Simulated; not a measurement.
# Charge state −4 of V_Zr in ZrO2 (P2_1/c)

One charge state (−4) of a vacancy in ZrO2 (P2_1/c), run in a cell of 96 host atoms with 1 Zr taken out.

Calculated with an electronic-structure code; plane-wave PAW DFT, r2SCAN; relaxation and single points of a defect supercell at fixed charge in a uniform background.

## (1) The structure

The cell holds 95 atoms: 31 Zr and 64 O. Its edges and angles: a = 10.304 Å, b = 10.454 Å, c = 10.658 Å, α = 90.0°, β = 99.4°, γ = 90.0°. It derives from ZrO2 (space group P2_1/c). Nearest the centre at fractional (0.638, 0.521, 0.605): O89 at 2.05 Å, O24 at 2.07 Å, O68 at 2.15 Å, O77 at 2.16 Å, O90 at 2.17 Å, O92 at 2.26 Å, O58 at 2.27 Å, Zr1 at 3.35 Å. The cell carries charge −4.

Screening for the image-charge correction: ε∞ = principal values (4.99, 5.46, 5.48), ε0 = principal values (17.55, 22.75, 24.92), computed on the host (DFPT, PBEsol, on the r2SCAN cell), and a cell off the functional's own equilibrium shifts the ionic part.

The cell's shortest repeat is 10.3 Å.

## (2) Relaxation, r2SCAN

Each atom starts 0.05 Å or so off its site in a random direction. Forces are taken at one point at (¼, ¼, ¼). The cell holds 4 electrons more than the neutral one, with a uniform background that keeps it neutral on the whole.

qm4.relax/input.yaml reads:

```yaml
crystal:
  lattice:
    - [10.30448695, 0.0, 0.0035282]
    - [0.0, 10.45403707, 0.0]
    - [-1.74354139, 0.0, 10.51483533]
  atoms:
    - { symbol: Zr, position: [0.36192815, 0.47894413, 0.39512011] }
    - { symbol: Zr, position: [0.36192815, 0.27105587, 0.14512011] }
[... 7 atom lines left out ...]
    - { symbol: O, position: [0.22480158, 0.37131398, 0.48895344] }
    - { symbol: O, position: [0.46539761, 0.33315555, 0.32798759] }
[... 1 atom line left out ...]
    - { symbol: Zr, position: [0.36192815, 0.47894413, 0.89512011] }
    - { symbol: Zr, position: [0.36192815, 0.27105587, 0.64512011] }
[... 5 atom lines left out ...]
    - { symbol: O, position: [0.22480158, 0.37868602, 0.73895344] }
[... 2 atom lines left out ...]
    - { symbol: O, position: [0.46539761, 0.33315555, 0.82798759] }
    - { symbol: O, position: [0.46539761, 0.41684445, 0.57798759] }
[... 4 atom lines left out ...]
    - { symbol: O, position: [0.03460239, 0.58315555, 0.42201241] }
[... 3 atom lines left out ...]
    - { symbol: O, position: [0.27519842, 0.62131398, 0.26104656] }
[... 1 atom line left out ...]
    - { symbol: O, position: [0.46539761, 0.83315555, 0.32798759] }
[... 2 atom lines left out ...]
    - { symbol: Zr, position: [0.36192815, 0.77105587, 0.64512011] }
[... 2 atom lines left out ...]
    - { symbol: O, position: [0.03460239, 0.58315555, 0.92201241] }
    - { symbol: O, position: [0.03460239, 0.66684445, 0.67201241] }
    - { symbol: O, position: [0.27519842, 0.62868602, 0.51104656] }
[... 1 atom line left out ...]
    - { symbol: O, position: [0.27519842, 0.62131398, 0.76104656] }
[... 1 atom line left out ...]
    - { symbol: O, position: [0.46539761, 0.83315555, 0.82798759] }
    - { symbol: O, position: [0.46539761, 0.91684445, 0.57798759] }
    - { symbol: Zr, position: [0.86192815, 0.47894413, 0.39512011] }
[... 1 atom line left out ...]
    - { symbol: Zr, position: [0.63807185, 0.22894413, 0.35487989] }
[... 4 atom lines left out ...]
    - { symbol: O, position: [0.72480158, 0.37868602, 0.23895344] }
[... 1 atom line left out ...]
    - { symbol: O, position: [0.72480158, 0.37131398, 0.48895344] }
[... 2 atom lines left out ...]
    - { symbol: Zr, position: [0.86192815, 0.47894413, 0.89512011] }
    - { symbol: Zr, position: [0.86192815, 0.27105587, 0.64512011] }
    - { symbol: Zr, position: [0.63807185, 0.22894413, 0.85487989] }
[... 2 atom lines left out ...]
    - { symbol: O, position: [0.53460239, 0.16684445, 0.67201241] }
    - { symbol: O, position: [0.77519842, 0.12868602, 0.51104656] }
    - { symbol: O, position: [0.72480158, 0.37868602, 0.73895344] }
    - { symbol: O, position: [0.77519842, 0.12131398, 0.76104656] }
    - { symbol: O, position: [0.72480158, 0.37131398, 0.98895344] }
    - { symbol: O, position: [0.96539761, 0.33315555, 0.82798759] }
    - { symbol: O, position: [0.96539761, 0.41684445, 0.57798759] }
[... 2 atom lines left out ...]
    - { symbol: Zr, position: [0.63807185, 0.72894413, 0.35487989] }
[... 1 atom line left out ...]
    - { symbol: O, position: [0.53460239, 0.58315555, 0.42201241] }
    - { symbol: O, position: [0.53460239, 0.66684445, 0.17201241] }
    - { symbol: O, position: [0.77519842, 0.62868602, 0.01104656] }
[... 1 atom line left out ...]
    - { symbol: O, position: [0.77519842, 0.62131398, 0.26104656] }
    - { symbol: O, position: [0.72480158, 0.87131398, 0.48895344] }
[... 3 atom lines left out ...]
    - { symbol: Zr, position: [0.86192815, 0.77105587, 0.64512011] }
    - { symbol: Zr, position: [0.63807185, 0.72894413, 0.85487989] }
    - { symbol: O, position: [0.53460239, 0.58315555, 0.92201241] }
    - { symbol: O, position: [0.53460239, 0.66684445, 0.67201241] }
    - { symbol: O, position: [0.77519842, 0.62868602, 0.51104656] }
    - { symbol: O, position: [0.72480158, 0.87868602, 0.73895344] }
    - { symbol: O, position: [0.77519842, 0.62131398, 0.76104656] }
[... 2 atom lines left out ...]
    - { symbol: O, position: [0.96539761, 0.91684445, 0.57798759] }
  host:
    repeats: [2, 2, 2]
    atoms:
      - { symbol: Zr, position: [0.72385629, 0.95788826, 0.79024022] }
      - { symbol: Zr, position: [0.72385629, 0.54211174, 0.29024022] }
      # ... 10 more atoms of the perfect host
total_charge: -4
basis:
  ecutwfc: 500
  xc_grid: 2
hamiltonian:
  xc: r2scan
  pseudopotentials: { kind: paw, paw: { folder: soft_1 } }
kpoints:
  mp_grid: { grid: [1, 1, 1], shift: [0.25, 0.25, 0.25] }
scf:
  occupations: { method: fixed }
  max_iter: 60
output:
  forces: true
  charged_corrections:
    epsilon: [[5.41, 0.0, 0.17], [0.0, 5.46, 0.0], [0.17, 0.0, 5.06]]
    static_epsilon: [[24.57, 0.0, 1.56], [0.0, 22.75, 0.0], [1.56, 0.0, 17.9]]
    defect_position: [0.638072, 0.521056, 0.60488]
relax:
  f_tol: 0.02
  max_steps: 80
  random_displacement: { amplitude: 0.05, seed: 8813 }
checkpoint:
  write: "../qm4.relax.run"
  compress: false
  write_wavefunctions: true
  write_every: 100000
```

Command:

```
> dft run input.yaml --threads 32 --pin off --max-ram 56524MiB --backend cuda --events-out ev --progress --plain --runs-dir out --max-vram 78GiB
```

Numbers of over 12 decimals in the logs are rounded to 6 here.

Output:

```text
[... repeated set-up lines and file paths are left out, and long positions are rounded to six places ...]
Engine: dft, aarch64-unknown-linux-gnu
Pseudopotentials: kind: paw
Pseudopotential: Zr, paw, valence charge 12, recommended cutoff 500 eV (meta_gga), soft_1/Zr.paw
Pseudopotential: O, paw, valence charge 6, recommended cutoff 500 eV (meta_gga), soft_1/O.paw
Functional definition: r2SCAN
  parameter k0 = 0.174
  parameter k1 = 0.065
  parameter a1 = 4.9479
  exchange = r2scan_x(k0 = k0, k1 = k1, a1 = a1)
  correlation = r2scan_c
[...]
Crystal: 95 atoms, lattice volume = 1132.759 Å³
Basis set: ecut = 500 eV, 28759 PW (Γ), exchange–correlation on 160×160×160 points (8 copies of the dense FFT grid, shifted against one another)
Bands: 475, of which v1, the nominal top of the filled ones, is band 380 counted from 1 (379 counted from 0)
Symmetry: 1 space group operations
k-points: 1
Non-local potential: Zr, projectors of the file, l = 0: 3, l = 1: 2, l = 2: 2, l = 3: 1
Non-local potential: O, projectors of the file, l = 0: 2, l = 1: 2, l = 2: 1
PAW form: soft (Blöchl's): semilocal exchange-correlation on the pseudo side does not see the compensation charge
PAW frozen core: Zr, regenerated for the run's functional (the file was generated under x = pbe(κ = 0.804, μ = 0.219515), c = pbe(β = 0.066725))
PAW frozen core: O, regenerated for the run's functional (the file was generated under x = pbe(κ = 0.804, μ = 0.219515), c = pbe(β = 0.066725))
PAW one-centre angular grid: Zr, 590 points (default); XC on 160 Gauss nodes
PAW one-centre angular grid: O, 302 points (default); XC on 160 Gauss nodes
Initial density: superposition of atomic densities (chi_scale 0.1, normalization cell, long waves kept (reshape's long-wave potential 0.51 eV rms))
Initial wavefunctions: pseudopotential atomic-orbital guess
[...]
Functional: x = r2scan, c = r2scan; τ floored in thin density (d = 2e-4 eV/Å³)
SCF iter   1: F=—  HF=-166558.461501 eV  |F-HF|=—  |Δ(HF+E_count)|=         —  Δρ=5.71e-2  dr2=3.57e1  dr2_τ=7.67e0  ethr=3.10e-3  ⟨swp⟩=6.0  Hψ=1692  notcnv=0  defer=91
preconditioner: auto → Resta (q_TF=auto, 2.553 Å⁻¹)  ε∞=5.2  [insulator: Δε(μ)=1.915 eV  Ē_g=12.184 eV  n_scr=316 (ndim 8)  ℏωp=25.0 eV  f_vac=0.002  ε∞_Penn≈5.2]
SCF iter   2: F=—  HF=-166562.918525 eV  |F-HF|=—  |Δ(HF+E_count)|=    4.46e0  Δρ=3.44e-2  dr2=1.00e1  dr2_τ=1.00e0  ethr=3.10e-3  ⟨swp⟩=2.0  Hψ=768  notcnv=0  defer=89
[...]
SCF iter  10: F=-166565.495972 eV  HF=-166565.495972 eV  |F-HF|=2.30e-8  |Δ(HF+E_count)|=   1.33e-6  Δρ=1.50e-5  dr2=2.35e-6  dr2_τ=2.38e-7  ethr=1.32e-9  ⟨swp⟩=5.0  Hψ=1420  notcnv=0
SCF 1 converged in 10 iterations: F = -166565.495972 eV  dr2 = 2.35e-6
  greatest PAW one-centre occupation: 1.005 electrons in one spin orbital (limit 2), on the Zr atom at site 63 (counted from 0), in its partial waves of l = 0
relax step   1: F+E_penalty+E_count = -166565.49597206 eV  Δ(F+E_penalty+E_count) = +0.000e0 eV  max|allowed force component| = 4.756e0 eV/Å  Δτ_max = 0.0000 Å  (10 SCF iters, dr2 threshold 1.00e-5 eV, accepted)
[... the SCF cycles and remarks between the steps are left out from here to the last step ...]
relax step   2: F+E_penalty+E_count = -166571.34328003 eV  Δ(F+E_penalty+E_count) = -5.847e0 eV  max|allowed force component| = 9.264e-1 eV/Å  Δτ_max = 0.1999 Å  (7 SCF iters, dr2 threshold 1.00e-4 eV, accepted)
relax step   3: F+E_penalty+E_count = -166571.83961423 eV  Δ(F+E_penalty+E_count) = -4.963e-1 eV  max|allowed force component| = 4.431e-1 eV/Å  Δτ_max = 0.2000 Å  (7 SCF iters, dr2 threshold 5.36e-5 eV, accepted)
relax step   4: F+E_penalty+E_count = -166571.92999032 eV  Δ(F+E_penalty+E_count) = -9.038e-2 eV  max|allowed force component| = 2.577e-1 eV/Å  Δτ_max = 0.1759 Å  (7 SCF iters, dr2 threshold 1.23e-5 eV, accepted)
relax step   5: F+E_penalty+E_count = -166571.97844485 eV  Δ(F+E_penalty+E_count) = -4.845e-2 eV  max|allowed force component| = 6.053e-2 eV/Å  Δτ_max = 0.0981 Å  (6 SCF iters, dr2 threshold 1.52e-5 eV, accepted)
[...]
SCF 6 converged in 7 iterations: F = -166571.980062 eV  dr2 = 1.46e-8
relax step   6: F+E_penalty+E_count = -166571.98006248 eV  Δ(F+E_penalty+E_count) = -1.618e-3 eV  max|allowed force component| = 1.980e-2 eV/Å  Δτ_max = 0.0058 Å  (7 SCF iters, accepted)
[...]
SCF 7 converged in 2 iterations: F = -166571.980062 eV  dr2 = 3.09e-9
[...]
SCF converged after 2 iterations
[...]
- { symbol: Zr, position: [0.367145, 0.768809, 0.647639] }
    - { symbol: Zr, position: [0.137383, 0.729985, 0.853709] }
    - { symbol: Zr, position: [0.138792, 0.520373, 0.603154] }
    - { symbol: O, position: [0.037949, 0.583707, 0.923152] }
    - { symbol: O, position: [0.036317, 0.667938, 0.671877] }
    - { symbol: O, position: [0.275581, 0.629927, 0.510429] }
    - { symbol: O, position: [0.223282, 0.879554, 0.740097] }
    - { symbol: O, position: [0.275624, 0.620599, 0.761593] }
    - { symbol: O, position: [0.224237, 0.871801, 0.990646] }
    - { symbol: O, position: [0.461783, 0.831391, 0.836323] }
    - { symbol: O, position: [0.459717, 0.925512, 0.581942] }
    - { symbol: Zr, position: [0.854104, 0.481844, 0.401670] }
    - { symbol: Zr, position: [0.860774, 0.274966, 0.147308] }
    - { symbol: Zr, position: [0.639978, 0.228447, 0.357692] }
    - { symbol: Zr, position: [0.637587, 0.022105, 0.103854] }
    - { symbol: O, position: [0.534322, 0.081064, 0.421001] }
    - { symbol: O, position: [0.536288, 0.170795, 0.168262] }
    - { symbol: O, position: [0.775384, 0.131415, 0.011638] }
    - { symbol: O, position: [0.721888, 0.380435, 0.239848] }
    - { symbol: O, position: [0.775304, 0.121580, 0.262219] }
    - { symbol: O, position: [0.735154, 0.358558, 0.484683] }
    - { symbol: O, position: [0.963658, 0.335249, 0.327040] }
    - { symbol: O, position: [0.966104, 0.416728, 0.077341] }
    - { symbol: Zr, position: [0.858888, 0.481094, 0.892285] }
    - { symbol: Zr, position: [0.856454, 0.276970, 0.646604] }
    - { symbol: Zr, position: [0.640921, 0.233815, 0.854371] }
    - { symbol: Zr, position: [0.638007, 0.020776, 0.606959] }
    - { symbol: O, position: [0.536465, 0.079149, 0.920118] }
    - { symbol: O, position: [0.536987, 0.170059, 0.672012] }
    - { symbol: O, position: [0.774859, 0.123532, 0.513956] }
    - { symbol: O, position: [0.735033, 0.368380, 0.754397] }
    - { symbol: O, position: [0.776304, 0.118134, 0.762179] }
    - { symbol: O, position: [0.722881, 0.373586, 0.994745] }
    - { symbol: O, position: [0.974105, 0.340030, 0.826983] }
    - { symbol: O, position: [0.965900, 0.419689, 0.580468] }
    - { symbol: Zr, position: [0.860526, 0.977122, 0.398168] }
    - { symbol: Zr, position: [0.858593, 0.770628, 0.144225] }
    - { symbol: Zr, position: [0.639167, 0.726301, 0.357569] }
    - { symbol: Zr, position: [0.637051, 0.523581, 0.106135] }
    - { symbol: O, position: [0.535027, 0.578270, 0.391396] }
    - { symbol: O, position: [0.537941, 0.679629, 0.160942] }
    - { symbol: O, position: [0.774391, 0.627168, 0.012463] }
    - { symbol: O, position: [0.724455, 0.880560, 0.239521] }
    - { symbol: O, position: [0.773865, 0.621242, 0.256253] }
    - { symbol: O, position: [0.718974, 0.873127, 0.491006] }
    - { symbol: O, position: [0.964117, 0.833088, 0.327025] }
    - { symbol: O, position: [0.964875, 0.917385, 0.078986] }
    - { symbol: Zr, position: [0.860888, 0.977037, 0.894522] }
    - { symbol: Zr, position: [0.854717, 0.761410, 0.643955] }
    - { symbol: Zr, position: [0.635579, 0.722933, 0.845422] }
    - { symbol: O, position: [0.535077, 0.577722, 0.919414] }
    - { symbol: O, position: [0.535841, 0.683618, 0.671114] }
    - { symbol: O, position: [0.790451, 0.639975, 0.497546] }
    - { symbol: O, position: [0.724163, 0.879781, 0.739917] }
    - { symbol: O, position: [0.792241, 0.632102, 0.773612] }
    - { symbol: O, position: [0.724897, 0.870815, 0.989001] }
    - { symbol: O, position: [0.969226, 0.837949, 0.828637] }
    - { symbol: O, position: [0.963767, 0.914020, 0.577549] }
```

Run time: 8.3 s. Hardware: 1 × NVIDIA GB200 with 32 threads of Arm Neoverse V2, shared host; peak memory 2.1 GiB.

Relaxation path:

| step | energy less that of the first step (eV) | largest force component (eV/Å) |
| --- | --- | --- |
| 1 | 0.0000 | 4.7564 |
| 3 | -6.3436 | 0.4431 |
| 5 | -6.4825 | 0.0605 |
| 6 | -6.4841 | 0.0198 |

The atoms that moved most (Å, from the sites as typed, ahead of the random displacement, the mean shift of all atoms taken out):

| atom | dx | dy | dz | length |
| --- | --- | --- | --- | --- |
| O77 | 0.061 | -0.058 | -0.327 | 0.338 |
| O90 | 0.184 | 0.111 | -0.147 | 0.260 |
| O92 | 0.157 | 0.106 | 0.127 | 0.228 |
| O68 | 0.082 | -0.115 | 0.158 | 0.212 |
| O58 | 0.118 | -0.140 | -0.050 | 0.190 |
| O78 | 0.057 | 0.127 | -0.121 | 0.184 |
| Zr1 | 0.140 | 0.010 | 0.101 | 0.173 |
| O89 | 0.018 | 0.168 | -0.014 | 0.170 |

The largest force component ends at 0.0198 eV/Å, within the tolerance of 0.02 eV/Å. The energy fell by 6.48 eV, counted from the randomly displaced start.

The atoms nearest to the centre after the run:

| atom | distance (Å) |
| --- | --- |
| O89 | 2.177 |
| O24 | 2.200 |
| O68 | 2.359 |
| O77 | 2.424 |
| O90 | 2.430 |
| O58 | 2.438 |
| O92 | 2.485 |
| Zr1 | 3.176 |

## (3) Single point

Defect states can disperse in a cell of this size, so the energy is taken again at a 2×2×2 shifted mesh, on the relaxed structure. This run also reports how far each state near the gap is spread.

The sampling is now a 2×2×2 shifted mesh.

qm4.point/input.yaml reads:

```yaml
crystal:
  checkpoint: "../qm4.relax.run"
  host: checkpoint
total_charge: -4
basis:
  ecutwfc: 500
  xc_grid: 2
hamiltonian:
  xc: r2scan
  pseudopotentials: { kind: paw, paw: { folder: soft_1 } }
kpoints:
  mp_grid: { grid: [2, 2, 2], shift: [0.5, 0.5, 0.5] }
scf:
  occupations: { method: fermi_dirac, width: 0.01 }
  max_iter: 60
output:
  forces: true
  eigenvalues: true
  charged_corrections:
    epsilon: [[5.41, 0.0, 0.17], [0.0, 5.46, 0.0], [0.17, 0.0, 5.06]]
    static_epsilon: [[24.57, 0.0, 1.56], [0.0, 22.75, 0.0], [1.56, 0.0, 17.9]]
    defect_position: [0.638072, 0.521056, 0.60488]
  eigenstates: { localisation: true }
  populations: true
  band_densities: [{ bands: [v1, v1] }, { bands: [c1, c1] }]
  write_density: true
  write_potential: true
  volumetric_format: npy
  elf: true
checkpoint:
  read: "../qm4.relax.run"
  write: "../qm4.point.run"
  compress: false
  write_wavefunctions: false
  write_every: 100000
```

Output:

```text
crystal.checkpoint: the structure is that of <dir>, a `relax` run, at its step 6: its result, under r2scan at a charge of -4 e; 95 atoms read, 0 with a starting moment; crystal.structure_sha256 for th [...]
[...]
Crystal: 95 atoms, lattice volume = 1132.759 Å³
Basis set: ecut = 500 eV, 28759 PW (Γ), exchange–correlation on 160×160×160 points (8 copies of the dense FFT grid, shifted against one another)
Bands: 475, of which v1, the nominal top of the filled ones, is band 380 counted from 1 (379 counted from 0)
[...]
k-points: 4 of 8 (time reversal used)
[...]
SCF iter   3: F=—  HF=-166571.966985 eV  |F-HF|=—  |Δ(HF+E_count)|=   1.76e-7  Δρ=9.73e-6  dr2=5.95e-7  dr2_τ=4.69e-8  ethr=3.66e-10  ⟨swp⟩=2.0  Hψ=2686  notcnv=0
SCF iter   4: F=-166571.966985 eV  HF=-166571.966985 eV  |F-HF|=2.53e-9  |Δ(HF+E_count)|=   2.96e-8  Δρ=1.80e-6  dr2=2.49e-8  dr2_τ=2.93e-9  ethr=1.32e-11  ⟨swp⟩=9.0  Hψ=13318  notcnv=0
SCF 1 converged in 4 iterations: F = -166571.966985 eV  dr2 = 2.49e-8
[...]
SCF converged after 4 iterations
Free energy (F): -166571.966985 eV
[...]
Fermi energy:    11.816149 eV
[...]
--- Löwdin populations: 95 sites ---
[...]
spilling = 0.004307 (of n_electrons = 760.000000)
--- Band densities, each state counted as filled ---
[...]
```

It took 5.2 s on 1 × NVIDIA GB200 with 32 threads; peak memory 3 GiB; 44 s of CPU time.

Under r2SCAN at a 2×2×2 shifted mesh the largest force component on this structure is 0.02 eV/Å.

From eigenstates.tsv, first k-point; energies on the run's zero. The participation number counts the atoms that a state is spread over, of 95; bands count from 0.

| spin | band | energy (eV) | occupation | participation | largest share on | share |
| --- | --- | --- | --- | --- | --- | --- |
| both | 374 | 9.409 | 2.00 | 27.2 | O89 | 0.09 |
| both | 375 | 9.447 | 2.00 | 17.4 | O89 | 0.16 |
| both | 376 | 9.517 | 2.00 | 32.8 | O89 | 0.06 |
| both | 377 | 9.551 | 2.00 | 18.5 | O89 | 0.14 |
| both | 378 | 9.635 | 2.00 | 18.6 | O89 | 0.15 |
| both | 379 | 9.735 | 2.00 | 6.0 | O24 | 0.33 |
| both | 380 | 13.914 | 0.00 | 45.4 | Zr4 | 0.05 |
| both | 381 | 14.025 | 0.00 | 52.6 | Zr73 | 0.05 |
| both | 382 | 14.132 | 0.00 | 50.7 | Zr4 | 0.06 |
| both | 383 | 14.181 | 0.00 | 43.3 | Zr28 | 0.06 |
| both | 384 | 14.228 | 0.00 | 49.2 | Zr74 | 0.05 |

Under r2SCAN at the first k-point of a 2×2×2 shifted mesh, the highest filled state is spread over 6 of 95 atoms, and the lowest empty one, 4.18 eV above it, is spread over 45 of 95 atoms.

From the caveats of place-levels on the r2SCAN run of this state at a 2×2×2 shifted mesh, each cut to its opening words:

- charge −4: it parts from the run at its places by a charge that spreads by about 3.9 Å along one vector (1.8 Å or more is wide), by its potential at epsilon [[5.41, 0, [...]
- charge −4: its displacements don't fall off away from the defect: farther atoms stand 0.023 Å off the host's places

## (4) Outcome

| Property | Result |
| --- | --- |
| charge | −4 |
| total moment | none, the run has no spin polarisation |
| energy gained in the first finished relaxation of this state as set up | 6.48 eV, from the randomly displaced start |
| largest displacement from the ideal sites | 0.34 Å |
| atoms nearest to the centre | O 2.18, O 2.20, O 2.36, O 2.42, O 2.43, O 2.44, O 2.48 Å |
| highest filled state at the first k-point | spread over 6 of 95 atoms |
| lowest empty state at the first k-point | 4.18 eV above it, spread over 45 of 95 atoms |

In words: At charge −4 the cell relaxes by 6.48 eV from its start (a figure that depends in part on that start) in its first finished relaxation; after the last one (r2SCAN) atoms stand up to 0.34 Å from the ideal sites; at the first k-point the highest filled state is spread over 6 of 95 atoms and the lowest empty one lies 4.18 eV above it. place-levels (r2SCAN) holds charge −4 at 0 μB, and puts (−3/−4) at 0.96 eV above the valence top, with a gap of 4.16 eV. The energy fell by 6.484 eV from the randomly displaced start; against the sites as typed, O77 ends farthest off, by 0.34 Å, once the mean shift is taken out. Against a neutral run at the same places, place-levels reads the difference in charge as wide (3.91 Å where it is widest against the cell, wide from 1.76 Å); the carrier so read can be that of either run. Limits: r2SCAN makes the gap too small and tends to spread out bound carriers.

[Logs are printed without paths, hosts, clocks, repeated set-up lines and the standing remarks that a program may print on its own settings, such as how far it seeks lower states.]

[Hosts, paths, dates, database ids (printed as entryN), source tags and the programs' standing remarks are cut or masked in the printed files.]

[A defect's name tells the site on which it was built; relaxed atoms can leave that site.]

[For some hosts the program warned that the k-mesh of the response run may be too coarse for force constants and the static dielectric constant; such warnings are not shown here.]
